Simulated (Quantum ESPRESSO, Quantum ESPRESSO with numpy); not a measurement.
# Strain and the band edges of HfO2, part 2 of 2

What does a small strain do to the gap and valleys of HfO2?

Quantum ESPRESSO 7.5; DFT LDA, scalar-relativistic, plane waves, PseudoDojo norm-conserving pseudopotentials.

So far. Step 10 (Ground state of the strained cell: along z, -1 %): The run ends at a pressure of -20.05 GPa.

## Step 13: Strained cell: shear along [111], +1 %

The input, bands.in:

```
 &control
  verbosity = 'high'
    calculation='bands',
    prefix='x',
    outdir='./tmp',
    pseudo_dir='./pseudo',
 /
 &system
  nbnd = 19
    ibrav=0,
    nat=3,
    ntyp=2,
    ecutwfc=84.0,
    occupations='fixed',
 /
 &electrons
  diago_full_acc = .true.
  diago_thr_init = 1.0d-9
    conv_thr=1.0d-10,
    mixing_beta=0.7,
    electron_maxstep=100,
 /
 ATOMIC_SPECIES
 Hf    178.4900  Hf.upf
 O      15.9990  O.upf
CELL_PARAMETERS angstrom
     0.051150000    2.583075000    2.583075000
     2.583075000    0.051150000    2.583075000
     2.583075000    2.583075000    0.051150000
ATOMIC_POSITIONS crystal
 Hf     0.000000000   0.000000000   0.000000000
 O      0.249243800   0.249243800   0.249243800
 O      0.750756200   0.750756200   0.750756200
K_POINTS crystal
 13
   0.000000000  0.500000000  0.500000000 1
   0.500000000  0.000000000  0.500000000 1
   0.500000000  0.500000000  0.000000000 1
   0.000000000  0.000000000  0.000000000 1
   0.000000000 -0.256500039  0.256500039 1
  -0.256500039  0.000000000  0.256500039 1
  -0.256500039  0.256500039  0.000000000 1
  -0.256500039  0.486999923 -0.256500039 1
  -0.256500039 -0.256500039  0.486999923 1
   0.486999923 -0.256500039 -0.256500039 1
   0.000000000  0.500000000  0.500000000 1
   0.500000000  0.000000000  0.500000000 1
   0.500000000  0.500000000  0.000000000 1
```

Run with:

```sh
> OMP_NUM_THREADS=1 mpirun -n 4 pw.x -nk 4 -in bands.in > bands.out
```

Elapsed: 2.8 s, on 4 MPI ranks of Intel Xeon 6975P-C (Granite Rapids), shared host; peak memory 0.39 GiB; 10 s of CPU time.

From the highest filled level of the list; bands 1 to 12 are filled. Levels at the listed points:

```
     k1       k2       k3  band 10 (eV)  band 11 (eV)  band 12 (eV)  band 13 (eV)  band 14 (eV)  band 15 (eV)
      0      0.5      0.5        -1.631        -1.407             0         3.568         5.278         6.361
    0.5        0      0.5        -1.631        -1.407             0         3.568         5.278         6.361
    0.5      0.5        0        -1.631        -1.407             0         3.568         5.278         6.361
      0        0        0       -0.6188       -0.6188       -0.5611         3.698         3.698         5.493
      0  -0.2565   0.2565        -2.858         -1.93       -0.7752         4.202          5.02         7.083
-0.2565        0   0.2565        -2.858         -1.93       -0.7752         4.202          5.02         7.083
-0.2565   0.2565        0        -2.858         -1.93       -0.7752         4.202          5.02         7.083
-0.2565    0.487  -0.2565        -2.739        -1.964       -0.6934         4.072         5.066         7.024
-0.2565  -0.2565    0.487        -2.739        -1.964       -0.6934         4.072         5.066         7.024
  0.487  -0.2565  -0.2565        -2.739        -1.964       -0.6934         4.072         5.066         7.024
      0      0.5      0.5        -1.631        -1.407             0         3.568         5.278         6.361
    0.5        0      0.5        -1.631        -1.407             0         3.568         5.278         6.361
    0.5      0.5        0        -1.631        -1.407             0         3.568         5.278         6.361
```

## Step 14: Ground state of the strained cell: shear along [111], -1 %

The cell differs from the one that the last finished run ended in (a 3.653 → 3.581 Å, b 3.653 → 3.581 Å, c 3.653 → 3.581 Å, α 58.7 → 61.3°, β 58.7 → 61.3°, γ 58.7 → 61.3°).

The input, relax.in:

```
 &control
    calculation='relax',
    prefix='x',
    outdir='./tmp',
    pseudo_dir='./pseudo',
    tprnfor=.true.,
    tstress=.true.,
    forc_conv_thr=1.5d-04,
    etot_conv_thr=1.0d-06,
    nstep=40,
 /
 &system
    ibrav=0,
    nat=3,
    ntyp=2,
    ecutwfc=84.0,
    occupations='fixed',
    nbnd=14,
 /
 &electrons
    conv_thr=1.0d-10,
    mixing_beta=0.7,
    electron_maxstep=100,
 /
 &ions
 /
ATOMIC_SPECIES
 Hf    178.4900  Hf.upf
 O      15.9990  O.upf
CELL_PARAMETERS angstrom
    -0.051150000    2.531925000    2.531925000
     2.531925000   -0.051150000    2.531925000
     2.531925000    2.531925000   -0.051150000
ATOMIC_POSITIONS crystal
 Hf     0.000000000   0.000000000   0.000000000
 O      0.250000000   0.250000000   0.250000000
 O      0.750000000   0.750000000   0.750000000
K_POINTS automatic
 6 6 6 0 0 0
```

Run with:

```sh
> OMP_NUM_THREADS=1 mpirun -n 4 pw.x -nk 4 -in relax.in > relax.out
```

The job ended after 23 s (4 MPI ranks; peak memory 0.39 GiB; 90 s of CPU time).

The relaxation ends 0.5 meV an atom lower, with a largest force of 2.3e-4 eV/Å.

## Step 15: Strained cell: shear along [111], -1 %

Changes to bands.in since step 13:

```diff
@@ -26,9 +26,9 @@
 CELL_PARAMETERS angstrom
-     0.051150000    2.583075000    2.583075000
-     2.583075000    0.051150000    2.583075000
-     2.583075000    2.583075000    0.051150000
+    -0.051150000    2.531925000    2.531925000
+     2.531925000   -0.051150000    2.531925000
+     2.531925000    2.531925000   -0.051150000
 ATOMIC_POSITIONS crystal
  Hf     0.000000000   0.000000000   0.000000000
- O      0.249243800   0.249243800   0.249243800
- O      0.750756200   0.750756200   0.750756200
+ O      0.251101891   0.251101891   0.251101891
+ O      0.748898109   0.748898109   0.748898109
 K_POINTS crystal
```

Run with:

```sh
> OMP_NUM_THREADS=1 mpirun -n 4 pw.x -nk 4 -in bands.in > bands.out
```

Elapsed: 2.6 s, on 4 MPI ranks; peak memory 0.39 GiB; 9.2 s of CPU time.

From the highest filled level of the list; bands 1 to 12 are filled. Levels at the listed points:

```
     k1       k2       k3  band 10 (eV)  band 11 (eV)  band 12 (eV)  band 13 (eV)  band 14 (eV)  band 15 (eV)
      0      0.5      0.5        -1.622        -1.417             0         3.568         5.279         6.369
    0.5        0      0.5        -1.622        -1.417             0         3.568         5.279         6.369
    0.5      0.5        0        -1.622        -1.417             0         3.568         5.279         6.369
      0        0        0       -0.6356        -0.582        -0.582         3.697         3.697         5.493
      0  -0.2565   0.2565        -2.736        -1.968       -0.6962         4.062         5.072         7.038
-0.2565        0   0.2565        -2.736        -1.968       -0.6962         4.062         5.072         7.038
-0.2565   0.2565        0        -2.736        -1.968       -0.6962         4.062         5.072         7.038
-0.2565    0.487  -0.2565         -2.86        -1.927       -0.7733          4.21         5.011         7.083
-0.2565  -0.2565    0.487         -2.86        -1.927       -0.7733          4.21         5.011         7.083
  0.487  -0.2565  -0.2565         -2.86        -1.927       -0.7733          4.21         5.011         7.083
      0      0.5      0.5        -1.622        -1.417             0         3.568         5.279         6.369
    0.5        0      0.5        -1.622        -1.417             0         3.568         5.279         6.369
    0.5      0.5        0        -1.622        -1.417             0         3.568         5.279         6.369
```

## Step 16: Deformation potentials

Levels of different cells share no zero. Differences between bands need none; single edges are taken against the potential at the nuclei and a deep semicore band.

This step: DFT LDA, scalar-relativistic, plane waves, PseudoDojo norm-conserving pseudopotentials (Quantum ESPRESSO with numpy post-processing).

Numbers from this step:

| Quantity | Value |
| --- | --- |
| bulk modulus | 194.9 GPa |
| conduction volume potential | 2.639 eV, from the deepest semicore band |
| valence volume potential | 5.255 eV, from the deepest semicore band |
| C11 | 499.2 GPa |
| C12 | 42 GPa |
| C44 | 57.5 GPa |
| Ξu of the X valleys | 0.215 eV, Herring-Vogt Xi_u of that conduction valley |
| effective acoustic potentials | 2.64 eV, electrons, as the scattering model takes them: the volume part, with a shear part where a uniaxial potential or b and d were obtained; below cubic symmetry the r.m.s. over the strain directions that were run, each counted once |
| volume deformation potential of the gap | -2.615 eV, dE_gap/dlnV |
| pressure coefficient of the gap | 13.4 meV/GPa |

Central differences at +-0.01; hydro per unit volume strain; trig: xy = yz = xz; mean over a degenerate set; potential at the nuclei: smooth potential under a Gaussian of 0.2 Å, mean over atoms; neither reference gives absolute potentials. Deformation, by row:

```
strain        band     point  kx (Å⁻¹)  ky (Å⁻¹)  kz (Å⁻¹)  dE/d(strain), from the electrostatic potential at the nuclei (eV)  the same from the deepest semicore band (eV)  lowest branch less the mean (eV)  highest branch less the mean (eV)
 hydro  conduction         X    -1.228         0         0                                                             -0.511                                         2.639                                 -                                  -
 hydro  conduction         Γ         0         0         0                                                             -0.308                                         2.842                                 0                                  0
 hydro  conduction  Γ-K 0.68         0      0.63     -0.63                                                             -0.881                                         2.269                                 -                                  -
 hydro     valence         X    -1.228         0         0                                                              2.104                                         5.255                                 -                                  -
    zz  conduction         X    -1.228         0         0                                                             -0.574                                         2.575                                 -                                  -
    zz  conduction         X         0         0    -1.228                                                             -0.359                                         2.789                                 -                                  -
    zz  conduction         Γ         0         0         0                                                             -0.296                                         2.853                             -5.13                               5.13
    zz  conduction  Γ-K 0.68         0      0.63     -0.63                                                             -3.668                                         -0.52                                 -                                  -
    zz  conduction  Γ-K 0.68      0.63     -0.63         0                                                              4.702                                          7.85                                 -                                  -
    zz     valence         X    -1.228         0         0                                                              5.601                                         8.749                                 -                                  -
    zz     valence         X         0         0    -1.228                                                             -4.886                                        -1.737                                 -                                  -
  trig  conduction         X    -1.228         0         0                                                             -0.046                                        -0.046                                 -                                  -
  trig  conduction         Γ         0         0         0                                                             -0.002                                        -0.002                                 0                                  0
  trig  conduction  Γ-K 0.68         0      0.63     -0.63                                                              6.944                                         6.944                                 -                                  -
  trig  conduction  Γ-K 0.68     -0.63         0     -0.63                                                             -6.966                                        -6.966                                 -                                  -
  trig     valence         X    -1.228         0         0                                                             -0.032                                        -0.032                                 -                                  -
```

One per cent more volume, by uniform scaling, moves the gap of 3.56 eV by -26 meV.

## Step 17: Outcome

| Quantity | Value |
| --- | --- |
| bulk modulus | 194.9 GPa |
| conduction volume potential | 2.639 eV, from the deepest semicore band |
| valence volume potential | 5.255 eV, from the deepest semicore band |
| C11 | 499.2 GPa |
| C12 | 42 GPa |
| C44 | 57.5 GPa |
| Ξu of the X valleys | 0.215 eV, Herring-Vogt Xi_u of that conduction valley |
| effective acoustic potentials | 2.64 eV, electrons, as the scattering model takes them: the volume part, with a shear part where a uniaxial potential or b and d were obtained; below cubic symmetry the r.m.s. over the strain directions that were run, each counted once |
| volume deformation potential of the gap | -2.615 eV, dE_gap/dlnV |
| pressure coefficient of the gap | 13.4 meV/GPa |

What this shows: The gap changes by -2.62 eV per unit of uniform volume strain, and by 13 meV per GPa of hydrostatic pressure. Uniform shrinking of the cell opens the gap. Differences between bands need no reference. Shifts of a single edge depend on the reference, and neither one used here is absolute. Spin–orbit coupling is left out, which can shift and split bands of the heavier elements.

[Launcher and loader lines and one remark on files are left out of these logs.]

[Logs are printed without paths, hosts, clocks, repeated set-up lines and the standing remarks that a program may print on its own settings, such as how far it seeks lower states.]

[Hosts, paths, dates, database ids (printed as entryN), source tags and the programs' standing remarks are cut or masked in the printed files.]
